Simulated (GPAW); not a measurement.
VBiO4 (Dreyerite), treated twice.

```xyz
12
Lattice="-3.6515 3.6515 3.2920 3.6515 -3.6515 3.2920 3.6515 3.6515 -3.2920" Properties=species:S:1:pos:R:3 pbc="T T T"
V     0.0000    0.0000    3.2920
V     3.6515    0.0000    1.6460
Bi    0.0000    3.6515    1.6460
Bi    0.0000    0.0000    0.0000
O     3.6515    2.3516   -1.0995
O     4.9514    0.0000    0.5465
O     0.0000    1.2999    2.1925
O     2.3516    0.0000    0.5465
O     3.6515    1.2999    2.7455
O     1.2999    0.0000    4.3915
O     3.6515   -1.2999    2.7455
O     2.3516    3.6515    1.0995
```

The cell and positions come from the Crystallography Open Database and are kept as given unless a step says otherwise. Spin-orbit coupling is left out unless a run names it.

The first (GPAW, one-shot HSE06 on LDA, PAW, 4×4×4 mesh, static) moved the gap on the mesh from 2.84 eV to 4.98 eV.

Q: What gap does the second give (GPAW, G0W0 on LDA, PAW, 4×4×4 mesh, 185 bands, screening to 60 eV, Godby-Needs plasmon pole)?

4.72 eV, that is −0.26 eV from the first. The hybrid holds a fixed share of exchange, while G0W0 computes the screening of this system.

These stock PAW sets were not made for GW.

In the G0W0 run levels were corrected at 2 k points alone, so a gap called «on the mesh» is the least over those, and an edge elsewhere would be missed.

Measured cost of this study's runs, whether or not they are used above (GPAW, VBiO4, 12 atoms, cutoff 600 eV), all on 4 MPI ranks of Arm Neoverse V2, shared host:

| run | level | k-mesh | bands | screening cutoff | frequencies | wall time |
| --- | --- | --- | --- | --- | --- | --- |
| SCF | LDA | 6×6×6 | – | – | – | 2 min |
| states at fixed density | LDA | 4×4×4 | 408 | – | – | 9.4 min |
| G0W0 | LDA | 4×4×4 | 185 | 60 eV | plasmon pole | 8.3 min |
| hybrid levels | HSE06 on LDA | 4×4×4 | – | – | – | 16 s |

Each time is that of one step. Some steps read the files of earlier runs, which need not all be listed here.

[Paths, hosts, dates, memory and timing lines, banners, echoed tables and standing remarks are left out of the program output.]

[Logs are printed without paths, hosts, clocks, repeated set-up lines and the standing remarks that a program may print on its own settings, such as how far it seeks lower states.]

[Runs of the session that timed out or met a known fault of the program may be left out.]

[Hosts, paths, dates, database ids (printed as entryN), source tags and the programs' standing remarks are cut or masked in the printed files.]
